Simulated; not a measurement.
## Br_Cl in Cd2P3Cl (C2/c), charge −1

Aim: the structure, spin and electronic states of Br_Cl in Cd2P3Cl (C2/c) with charge −1. The model is a cell of 24 host atoms with 1 Cl taken out and 1 Br put in.

Program: an electronic-structure code. Level of theory: plane-wave PAW DFT, PBEsol; relaxation and single points of a defect supercell at fixed charge in a uniform background. Results are calculated unless marked as measured.

**1. The structure**

The cell holds 24 atoms: 8 Cd, 12 P, 3 Cl and 1 Br. Its edges and angles: a = 7.953 Å, b = 8.971 Å, c = 7.508 Å, α = 90.0°, β = 100.9°, γ = 90.0°. It derives from Cd2P3Cl (space group C2/c). Nearest the centre at fractional (0.500, 0.364, 0.250): Br22 at 0.00 Å, Cd2 at 2.67 Å, Cd3 at 2.67 Å, Cd1 at 3.36 Å, Cd4 at 3.36 Å, Cd7 at 3.67 Å, Cd6 at 3.67 Å, P13 at 3.73 Å. The cell carries charge −1.

The host's dielectric constants go in as inputs: principal values (8.33, 8.46, 9.98) for the electrons alone, principal values (12.22, 13.62, 18.57) with the ions, computed on the host (DFPT, PBEsol).

The cell's shortest repeat is 7.5 Å.

Spin is on, and the cell's moment is fixed at 1 μB.

**2. Relaxation, PBEsol**

Each atom starts 0.03 Å or so off its site in a random direction: a symmetric start keeps its symmetry, and would miss off-centre moves and Jahn–Teller distortions. Forces are taken at the zone centre alone. The cell holds 1 electron more than the neutral one, with a uniform background that keeps it neutral on the whole. The electron count is odd, so at least one spin is unpaired; this run locks the moment at 1 μB.

qm1_M1.relax/input.yaml

```yaml
crystal:
  lattice:
    - [7.95332339, 0.0, -0.02037113]
    - [0.0, 8.97108647, 0.0]
    - [-1.39705222, 0.0, 7.37683381]
  atoms:
    - { symbol: Cd, position: [0.2422056, 0.65358823, 0.28983699] }
    - { symbol: Cd, position: [0.7422056, 0.15358823, 0.28983699] }
    - { symbol: Cd, position: [0.2577944, 0.15358823, 0.21016301] }
    - { symbol: Cd, position: [0.7577944, 0.65358823, 0.21016301] }
    - { symbol: Cd, position: [0.2577944, 0.84641177, 0.71016301] }
    - { symbol: Cd, position: [0.7577944, 0.34641177, 0.71016301] }
    - { symbol: Cd, position: [0.2422056, 0.34641177, 0.78983699] }
    - { symbol: Cd, position: [0.7422056, 0.84641177, 0.78983699] }
    - { symbol: P, position: [0.3818583, 0.95407315, 0.03215689] }
    - { symbol: P, position: [0.8818583, 0.45407315, 0.03215689] }
    - { symbol: P, position: [0.1181417, 0.45407315, 0.46784311] }
    - { symbol: P, position: [0.6181417, 0.95407315, 0.46784311] }
    - { symbol: P, position: [0.1181417, 0.54592685, 0.96784311] }
    - { symbol: P, position: [0.6181417, 0.04592685, 0.96784311] }
    - { symbol: P, position: [0.3818583, 0.04592685, 0.53215689] }
    - { symbol: P, position: [0.8818583, 0.54592685, 0.53215689] }
    - { symbol: P, position: [0.0, 0.30239195, 0.25] }
    - { symbol: P, position: [0.5, 0.80239195, 0.25] }
    - { symbol: P, position: [0.0, 0.69760805, 0.75] }
    - { symbol: P, position: [0.5, 0.19760805, 0.75] }
    - { symbol: Cl, position: [0.0, 0.86396487, 0.25] }
    - { symbol: Cl, position: [0.5, 0.36396487, 0.25] }
    - { symbol: Cl, position: [0.0, 0.13603513, 0.75] }
    - { symbol: Cl, position: [0.5, 0.63603513, 0.75] }
  supercell: [1, 1, 1]
  defects: [{ substitution: { at: 21, symbol: Br } }]
total_charge: -1
basis:
  ecutwfc: 420
  xc_grid: 2
hamiltonian:
  xc: pbesol
  pseudopotentials: { kind: paw, paw: { folder: soft_1 }, xc_functional: pbe }
kpoints:
  mp_grid: { grid: [1, 1, 1] }
magnetization:
  spin_polarized: true
  initial_magnetization: 1
  spin_locking: { lock_magnetization: hard }
scf:
  occupations: { method: fixed }
  max_iter: 60
output:
  forces: true
  charged_corrections:
    epsilon: [[8.35, 0.0, -0.17], [0.0, 8.46, 0.0], [-0.17, 0.0, 9.96]]
    static_epsilon: [[13.72, 0.0, 0.71], [0.0, 12.22, 0.0], [0.71, 0.0, 18.47]]
relax:
  f_tol: 0.02
  max_steps: 80
  random_displacement: { amplitude: 0.03, seed: 6463 }
checkpoint:
  write: "../qm1_M1.relax.run"
  compress: false
  write_wavefunctions: true
  write_every: 100000
```

Started as:

```sh
> dft run input.yaml --threads 8 --pin off --max-ram 15073MiB --backend cpu --events-out ev --progress --plain --runs-dir out
```

Numbers of over 12 decimals in the logs are rounded to 6 here.

Output:

```text
[... repeated set-up lines and file paths are left out, and long positions are rounded to six places ...]
Engine: dft, aarch64-unknown-linux-gnu
Pseudopotentials: kind: paw
Pseudopotential: Cd, paw, valence charge 20, recommended cutoff 420 eV (normal), soft_1/Cd.paw
Pseudopotential: P, paw, valence charge 5, recommended cutoff 420 eV (normal), soft_1/P.paw
Pseudopotential: Cl, paw, valence charge 7, recommended cutoff 420 eV (normal), soft_1/Cl.paw
Pseudopotential: Br, paw, valence charge 7, recommended cutoff 420 eV (normal), soft_1/Br.paw
Functional definition: PBEsol
  exchange = pbesol_x
  correlation = pbesol_c
Crystal: 24 atoms, lattice volume = 526.081 Å³
Basis set: ecut = 420 eV, 10285 PW (Γ), exchange–correlation on 108×120×108 points (8 copies of the dense FFT grid, shifted against one another)
Bands: 150, of which v1, the nominal top of the filled ones, is band 125 counted from 1 (124 counted from 0)
Symmetry: 1 space group operations
k-points: 1
Non-local potential: Cd, projectors of the file, l = 0: 3, l = 1: 2, l = 2: 2, l = 3: 1
Non-local potential: P, projectors of the file, l = 0: 2, l = 1: 2, l = 2: 1
Non-local potential: Cl, projectors of the file, l = 0: 2, l = 1: 2, l = 2: 1
Non-local potential: Br, projectors of the file, l = 0: 2, l = 1: 2, l = 2: 2
PAW form: soft (Blöchl's): semilocal exchange-correlation on the pseudo side does not see the compensation charge
PAW frozen core: Cd, regenerated for the run's functional, and the local potential with it (the file was generated under x = pbe(κ = 0.804, μ = 0.219515), c = pbe(β = 0.066725))
PAW frozen core: P, regenerated for the run's functional, and the local potential with it (the file was generated under x = pbe(κ = 0.804, μ = 0.219515), c = pbe(β = 0.066725))
PAW frozen core: Cl, regenerated for the run's functional, and the local potential with it (the file was generated under x = pbe(κ = 0.804, μ = 0.219515), c = pbe(β = 0.066725))
PAW frozen core: Br, regenerated for the run's functional, and the local potential with it (the file was generated under x = pbe(κ = 0.804, μ = 0.219515), c = pbe(β = 0.066725))
PAW one-centre angular grid: Cd, 590 points (default); XC on 64 Gauss nodes
PAW one-centre angular grid: P, 110 points (default); XC on 64 Gauss nodes
PAW one-centre angular grid: Cl, 110 points (default); XC on 64 Gauss nodes
PAW one-centre angular grid: Br, 110 points (default); XC on 64 Gauss nodes
Initial density: superposition of atomic densities (chi_scale 0.1, normalization cell, long waves kept (reshape's long-wave potential 0.08 eV rms))
Starting moments: Σ|m| = 1 μB on 24 of 24 sites
Initial wavefunctions: pseudopotential atomic-orbital guess
Functional: x = pbesol(κ = 0.804, μ = 0.123457), c = pbesol(β = 0.046)
SCF iter   1: F=—  HF=-80277.608456 eV  |F-HF|=—  |Δ(HF+E_count)|=         —  Δρ=2.41e-2 (↑2.41e-2 ↓2.41e-2)  dr2=2.80e1  dr2_m=1.98e-2  M=1.000 μB ∫|m|=1.010 μB  β_m=0.30  ethr=3.10e-3  ⟨swp⟩=7.0  Hψ=1122  notcnv=0  defer=41
preconditioner: auto → Resta (q_TF=auto, 2.409 Å⁻¹)  ε∞=5.7  [insulator: Δε(μ)=0.348 eV  Ē_g=10.131 eV  n_scr=122 (ndim 8)  ℏωp=22.0 eV  f_vac=0.017  ε∞_Penn≈5.7]
spin=Collinear: Resta preconditioning applied to the charge; magnetization (m = ρ↑ − ρ↓) channel mixes plain (no charge-response kernel on spin).
SCF iter   2: F=—  HF=-80273.184666 eV  |F-HF|=—  |Δ(HF+E_count)|=    4.42e0  Δρ=1.45e-2 (↑1.44e-2 ↓1.45e-2)  dr2=9.41e0  dr2_m=9.97e-3  M=1.000 μB ∫|m|=1.016 μB  β_m=0.49  ethr=3.10e-3  ⟨swp⟩=2.5  Hψ=530  notcnv=0  defer=46
SCF iter   3: F=—  HF=-80270.785873 eV  |F-HF|=—  |Δ(HF+E_count)|=    2.40e0  Δρ=4.49e-3 (↑4.35e-3 ↓4.49e-3)  dr2=7.10e-1  dr2_m=1.22e-3  M=1.000 μB ∫|m|=1.061 μB  β_m=0.65  ethr=3.10e-3  ⟨swp⟩=3.0  Hψ=343  notcnv=0  defer=45
SCF iter   4: F=—  HF=-80270.607409 eV  |F-HF|=—  |Δ(HF+E_count)|=   1.78e-1  Δρ=1.55e-3 (↑1.55e-3 ↓1.51e-3)  dr2=6.11e-2  dr2_m=1.14e-4  M=1.000 μB ∫|m|=1.107 μB  β_m=0.83  ethr=2.85e-4  ⟨swp⟩=3.5  Hψ=432  notcnv=0  defer=46
SCF iter   5: F=—  HF=-80270.601061 eV  |F-HF|=—  |Δ(HF+E_count)|=   6.35e-3  Δρ=3.16e-4 (↑3.13e-4 ↓3.16e-4)  dr2=5.09e-3  dr2_m=2.14e-6  M=1.000 μB ∫|m|=1.117 μB  β_m=0.85  ethr=2.45e-5  ⟨swp⟩=3.0  Hψ=454  notcnv=0  defer=47
SCF iter   6: F=—  HF=-80270.600605 eV  |F-HF|=—  |Δ(HF+E_count)|=   4.56e-4  Δρ=1.43e-4 (↑1.39e-4 ↓1.43e-4)  dr2=6.65e-4  dr2_m=3.09e-7  M=1.000 μB ∫|m|=1.118 μB  β_m=0.93  ethr=2.05e-6  ⟨swp⟩=2.0  Hψ=447  notcnv=0  defer=47
SCF iter   7: F=—  HF=-80270.600864 eV  |F-HF|=—  |Δ(HF+E_count)|=   2.59e-4  Δρ=7.00e-5 (↑7.00e-5 ↓6.91e-5)  dr2=1.18e-4  dr2_m=4.65e-8  M=1.000 μB ∫|m|=1.118 μB  β_m=0.86  ethr=2.67e-7  ⟨swp⟩=2.0  Hψ=488  notcnv=0  defer=47
SCF iter   8: F=—  HF=-80270.600872 eV  |F-HF|=—  |Δ(HF+E_count)|=   8.09e-6  Δρ=2.15e-5 (↑2.10e-5 ↓2.15e-5)  dr2=1.41e-5  dr2_m=2.08e-8  M=1.000 μB ∫|m|=1.118 μB  β_m=0.93  ethr=4.74e-8  ⟨swp⟩=2.0  Hψ=488  notcnv=0  defer=47
SCF iter   9: F=-80270.600881 eV  HF=-80270.600881 eV  |F-HF|=4.59e-7  |Δ(HF+E_count)|=   9.03e-6  Δρ=6.04e-6 (↑6.04e-6 ↓5.88e-6)  dr2=1.30e-6  dr2_m=1.41e-9  M=1.000 μB ∫|m|=1.118 μB  ethr=4.02e-9  ⟨swp⟩=4.0  Hψ=850  notcnv=0
SCF 1 converged in 9 iterations: F = -80270.600881 eV  dr2 = 1.30e-6
  greatest PAW one-centre occupation: 1.000 electrons in one spin orbital (limit 2), on the Cd atom at site 2 (counted from 0), in its partial waves of l = 0
relax step   1: F+E_penalty+E_count = -80270.60088117 eV  Δ(F+E_penalty+E_count) = +0.000e0 eV  max|allowed force component| = 8.946e-1 eV/Å  Δτ_max = 0.0000 Å  (9 SCF iters, dr2 threshold 1.00e-5 eV, accepted)
[... the SCF cycles and remarks between the steps are left out from here to the last step ...]
relax step   2: F+E_penalty+E_count = -80270.80555651 eV  Δ(F+E_penalty+E_count) = -2.047e-1 eV  max|allowed force component| = 2.598e-1 eV/Å  Δτ_max = 0.1946 Å  (5 SCF iters, dr2 threshold 5.00e-5 eV, accepted)
relax step   3: F+E_penalty+E_count = -80270.83263162 eV  Δ(F+E_penalty+E_count) = -2.708e-2 eV  max|allowed force component| = 7.961e-2 eV/Å  Δτ_max = 0.0339 Å  (5 SCF iters, dr2 threshold 4.22e-6 eV, accepted)
relax step   4: F+E_penalty+E_count = -80270.83972877 eV  Δ(F+E_penalty+E_count) = -7.097e-3 eV  max|allowed force component| = 5.212e-2 eV/Å  Δτ_max = 0.0323 Å  (6 SCF iters, dr2 threshold 5.35e-7 eV, accepted)
relax step   5: F+E_penalty+E_count = -80270.84251089 eV  Δ(F+E_penalty+E_count) = -2.782e-3 eV  max|allowed force component| = 5.058e-2 eV/Å  Δτ_max = 0.0485 Å  (7 SCF iters, accepted)
[...]
relax step  12: F+E_penalty+E_count = -80270.88624365 eV  Δ(F+E_penalty+E_count) = -1.632e-3 eV  max|allowed force component| = 3.181e-2 eV/Å  Δτ_max = 0.0435 Å  (5 SCF iters, dr2 threshold 1.37e-6 eV, accepted)
SCF iter   1: F=—  HF=-80270.887731 eV  |F-HF|=—  |Δ(HF+E_count)|=         —  Δρ=3.98e-4 (↑3.98e-4 ↓3.94e-4)  dr2=1.73e-3  dr2_m=1.25e-5  M=1.000 μB ∫|m|=1.110 μB  β_m=0.30  ethr=1.40e-5  ⟨swp⟩=6.0  Hψ=665  notcnv=0  defer=47
SCF iter   2: F=—  HF=-80270.887432 eV  |F-HF|=—  |Δ(HF+E_count)|=   2.99e-4  Δρ=2.89e-4 (↑2.89e-4 ↓2.87e-4)  dr2=8.57e-4  dr2_m=6.62e-6  M=1.000 μB ∫|m|=1.110 μB  β_m=0.65  ethr=6.95e-7  ⟨swp⟩=2.0  Hψ=395  notcnv=0  defer=47
SCF iter   3: F=—  HF=-80270.887297 eV  |F-HF|=—  |Δ(HF+E_count)|=   1.35e-4  Δρ=2.67e-5 (↑2.63e-5 ↓2.67e-5)  dr2=1.51e-5  dr2_m=6.43e-8  M=1.000 μB ∫|m|=1.110 μB  β_m=0.69  ethr=3.44e-7  ⟨swp⟩=2.0  Hψ=439  notcnv=0  defer=47
SCF iter   4: F=—  HF=-80270.887228 eV  |F-HF|=—  |Δ(HF+E_count)|=   6.86e-5  Δρ=1.10e-5 (↑1.09e-5 ↓1.10e-5)  dr2=2.72e-6  dr2_m=1.26e-8  M=1.000 μB ∫|m|=1.110 μB  β_m=0.85  ethr=6.08e-9  ⟨swp⟩=2.0  Hψ=445  notcnv=0  defer=47
SCF iter   5: F=—  HF=-80270.887229 eV  |F-HF|=—  |Δ(HF+E_count)|=   3.62e-7  Δρ=3.30e-6 (↑3.30e-6 ↓3.25e-6)  dr2=2.45e-7  dr2_m=3.62e-10  M=1.000 μB ∫|m|=1.110 μB  β_m=0.86  ethr=1.09e-9  ⟨swp⟩=3.0  Hψ=455  notcnv=0  defer=47
SCF iter   6: F=-80270.887229 eV  HF=-80270.887229 eV  |F-HF|=6.32e-9  |Δ(HF+E_count)|=   2.10e-8  Δρ=1.36e-6 (↑1.35e-6 ↓1.36e-6)  dr2=4.23e-8  dr2_m=2.84e-11  M=1.000 μB ∫|m|=1.110 μB  ethr=4.02e-11  ⟨swp⟩=5.0  Hψ=940  notcnv=0
SCF 13 converged in 6 iterations: F = -80270.887229 eV  dr2 = 4.23e-8
relax step  13: F+E_penalty+E_count = -80270.88722857 eV  Δ(F+E_penalty+E_count) = -9.849e-4 eV  max|allowed force component| = 1.898e-2 eV/Å  Δτ_max = 0.0258 Å  (6 SCF iters, accepted)
NSCF: frozen V_eff on 1 k-points
the band table was solved once a step of the walk had ended and its energy, with any forces and stress, was formed, with the checks that follow a solve (1440 applications of the Hamiltonian). They found nothing against the state; [...]
SCF converged after 6 iterations
Stability checked in part: among states of this total moment the steps that led to this state did not find it unstable. No probe was made; neither looks for a lower state of another moment (fixed_total_moment; see scf.lower_state_search)
Magnetization: 1.0000 μB (125.0000 up, 124.0000 down)
Absolute magnetization: 1.1248 μB (∫|ρ↑−ρ↓|, with the PAW one-centre terms)
Spin contamination: 0.0014 ħ² per cell (⟨S²⟩ above its minimum at these occupations)
Per-site moments (μB) at R_I (Å): [(0.013007, 1.032765), (0.00897591, 1.045226), (0.010206, 1.032159), [... 21 left out ...]
Free energy (F): -80270.887229 eV
Harris-Foulkes:  -80270.887229 eV  (|F-HF|=6.32e-9)
Internal energy: -80270.887229 eV  (E = F + TS)
E sigma→0 (E₀):  -80270.887229 eV
Fermi energy:    9.036261 (↑ 9.036261, ↓ 7.681032) eV
--- Per-component energies (eV) ---
  E_band       = -3942.626559
  E_kinetic    = 4952.974455
  E_local      = -33646.281392  (includes V_loc(G=0)·N_el)
  E_nonlocal   = 1519.581946
  E_hartree    = 15275.963898
  E_xc         = -2635.207316
  E_vxc        = -2770.031886  (∫ρ·V_xc dr)
  E_paw        = -42944.204209  (= ΣΔE_a)
  E_vpaw       = -4550.800923  (= ΣTr[D̂ρ^β])
  E_aug_tail   = 0.002899  (compensation charges beyond the density's cutoff)
  E_ewald      = -22797.333918
  E_core_change = 3.616408  (= ΣΔE_core)
  E_smearing   = -0.000000  (= −TS)
  E_closure    = -0.000000  (closes the sum)
  E_deformation_potential = -13.448800  (in the stress; not in F)
  Σ components = -80270.887229   (vs F -80270.887229, Δ=0.00e0)
--- Forces (eV/Å), atoms counted from 1 ---
  atom   1  Cd    -0.00004727     0.00247307     0.00252979
  atom   2  Cd    -0.00024404     0.00396512    -0.00121044
  atom   3  Cd    -0.00439443     0.00104264    -0.00354674
  atom   4  Cd    -0.00089044     0.00052282    -0.00019367
  atom   5  Cd     0.00290897    -0.00455638    -0.00561291
  atom   6  Cd    -0.00543326     0.00022550     0.00457347
  atom   7  Cd    -0.00247158    -0.00034188     0.00264416
  atom   8  Cd     0.00596128    -0.00626917     0.00121793
  atom   9  P      0.00899362     0.00192498     0.00753808
  atom  10  P     -0.00059305     0.00508082     0.00319550
  atom  11  P     -0.00872495    -0.01170076     0.00278165
  atom  12  P     -0.00127457    -0.00628553    -0.01431816
  atom  13  P     -0.00766992    -0.00023752    -0.00233495
  atom  14  P     -0.00654023     0.00925600    -0.00905590
  atom  15  P      0.01032990     0.00017614     0.01592037
  atom  16  P      0.00515398     0.00961833     0.00105426
  atom  17  P      0.01717577    -0.00337372    -0.01686965
  atom  18  P      0.00314594    -0.01897880     0.01038965
  atom  19  P     -0.01428700     0.00594432     0.01252206
  atom  20  P      0.00109663     0.01278087    -0.01156328
  atom  21  Cl    -0.00182304    -0.00100464    -0.00223050
  atom  22  Br    -0.00205249     0.00235800     0.00344723
  atom  23  Cl     0.00254464    -0.00319633    -0.00204157
  atom  24  Cl    -0.00085039     0.00056274     0.00117854
  max |Σ_I F_I| component: 1.49e-5 eV/Å
--- Charged-cell corrections in eV (Makov–Payne, q = -1.000 e, ε = [[13.720, 0.000, 0.710], [0.000, 12.220, 0.000], [0.710, 0.000, 18.470]]) ---
  F (periodic)     = -80270.887229  (uncorrected; the corrections below are reported, never added to it)
  E_corr1          = +0.167692  (monopole, q²α_M/2ε̄L, of the cell on which ε is isotropic)
  F Makov-Payne    = -80270.719537  (F + E_corr1; no measured alignment; for a localised charge, not one spread in a band: unchecked)
  no potential alignment in this run, which stands beside a crystal: run the host's input off dft write-host-input, and read the two finished runs by dft place-levels (neither reads a slab, a wire or a sheet, whose cell leaves a vacuum)
--- Band table (eV) ---
  k-point 0 ↑: bands = ["-94.3084", "-94.3016", "-94.2719", "-94.2650", [... 142 left out ...] "12.6944", "12.8658", "13.2684", "13.4213"]
  k-point 0 ↓: bands = ["-94.3065", "-94.2995", "-94.2700", "-94.2629", [... 142 left out ...] "12.7458", "12.9350", "13.3370", "13.4734"]
--- Relaxed structure (13 steps of the walk, 13 accepted, 0 SCFs on fresh bases) ---
  F+E_penalty+E_count = -80270.88722857 eV   max|allowed force component| = 1.898e-2 eV/Å
  atoms:
    - { symbol: Cd, position: [0.247307, 0.657261, 0.294196] }
    - { symbol: Cd, position: [0.741941, 0.153942, 0.303974] }
    - { symbol: Cd, position: [0.242464, 0.147749, 0.201450] }
    - { symbol: Cd, position: [0.758797, 0.656465, 0.194740] }
    - { symbol: Cd, position: [0.247227, 0.847197, 0.701337] }
    - { symbol: Cd, position: [0.764992, 0.339147, 0.697074] }
    - { symbol: Cd, position: [0.253506, 0.350091, 0.792285] }
    - { symbol: Cd, position: [0.734406, 0.838386, 0.802110] }
    - { symbol: P, position: [0.376811, 0.949032, 0.034930] }
    - { symbol: P, position: [0.890054, 0.451800, 0.021179] }
    - { symbol: P, position: [0.122569, 0.451532, 0.460675] }
    - { symbol: P, position: [0.609554, 0.950787, 0.477202] }
    - { symbol: P, position: [0.123091, 0.551791, 0.961555] }
    - { symbol: P, position: [0.610299, 0.048059, 0.976637] }
    - { symbol: P, position: [0.376750, 0.051262, 0.536250] }
    - { symbol: P, position: [0.888990, 0.548486, 0.521142] }
    - { symbol: P, position: [-0.005819, 0.305980, 0.244638] }
    - { symbol: P, position: [0.504145, 0.805614, 0.253925] }
    - { symbol: P, position: [-0.006443, 0.695334, 0.743444] }
    - { symbol: P, position: [0.505967, 0.194457, 0.754622] }
    - { symbol: Cl, position: [-0.002377, 0.876026, 0.191349] }
    - { symbol: Br, position: [0.499206, 0.384603, 0.319684] }
    - { symbol: Cl, position: [0.001571, 0.125217, 0.686211] }
    - { symbol: Cl, position: [0.498912, 0.622298, 0.815764] }
```

Elapsed: 27 s, on 8 threads of Arm Neoverse V2, shared host; peak memory 0.78 GiB.

The steps of the relaxation:

```csv
step,energy less that of the first step (eV),largest force component (eV/Å)
1,0.0000,0.8946
2,-0.2047,0.2598
3,-0.2318,0.0796
4,-0.2388,0.0521
5,-0.2416,0.0506
6,-0.2454,0.0253
7,-0.2517,0.0622
8,-0.2649,0.0767
9,-0.2731,0.0574
10,-0.2823,0.0366
11,-0.2837,0.0579
12,-0.2854,0.0318
13,-0.2863,0.0190
```

The atoms that moved most (Å, from the sites as typed, ahead of the random displacement, the mean shift of all atoms taken out):

```csv
atom,dx,dy,dz,length
Br22,-0.099,0.184,0.518,0.559
Cl24,-0.096,-0.124,0.489,0.514
Cl23,0.106,-0.098,-0.466,0.488
Cl21,0.068,0.107,-0.428,0.447
Cd8,-0.075,-0.073,0.095,0.141
Cd6,0.080,-0.066,-0.093,0.139
Cd3,-0.105,-0.053,-0.060,0.132
Cd4,0.034,0.025,-0.110,0.117
```

Final coordinates:

```xyz
24
Lattice="7.9533 0.0000 -0.0204 0.0000 8.9711 0.0000 -1.3971 0.0000 7.3768" Properties=species:S:1:pos:R:3 pbc="T T T"
Cd    1.5559    5.8963    2.1652
Cd    5.4762    1.3810    2.2273
Cd    1.6470    1.3255    1.4811
Cd    5.7629    5.8892    1.4211
Cd    0.9865    7.6003    5.1686
Cd    5.1104    3.0425    5.1266
Cd    0.9094    3.1407    5.8394
Cd    4.7204    7.5212    5.9021
P     2.9481    8.5138    0.2500
P     7.0493    4.0531    0.1381
P     0.3312    4.0507    3.3958
P     4.1813    8.5296    3.5078
P    -0.3644    4.9502    7.0907
P     3.4895    0.4311    7.1921
P     2.2472    0.4599    3.9482
P     6.3424    4.9205    3.8263
P    -0.3881    2.7450    1.8048
P     3.6549    7.2272    1.8629
P    -1.0899    6.2379    5.4844
P     2.9699    1.7445    5.5564
Cl   -0.2862    7.8589    1.4116
Br    3.5237    3.4503    2.3481
Cl   -0.9462    1.1233    5.0620
Cl    2.8283    5.5827    6.0076
```

The largest force component ends at 0.0190 eV/Å, within the tolerance of 0.02 eV/Å. The energy fell by 0.29 eV, counted from the randomly displaced start.

Neighbours of Br22 at the end:

```csv
atom,distance (Å)
Cd2,2.848
Cd3,2.965
Cd1,3.145
Cd6,3.226
P11,3.413
Cd4,3.438
P16,3.506
P15,3.624
P20,3.676
```

[end of part 1 of 2]

[Logs are printed without paths, hosts, clocks, repeated set-up lines and the standing remarks that a program may print on its own settings, such as how far it seeks lower states.]

[Hosts, paths, dates, database ids (printed as entryN), source tags and the programs' standing remarks are cut or masked in the printed files.]

[A defect's name tells the site on which it was built; relaxed atoms can leave that site.]

[For some hosts the program warned that the k-mesh of the response run may be too coarse for force constants and the static dielectric constant; such warnings are not shown here.]
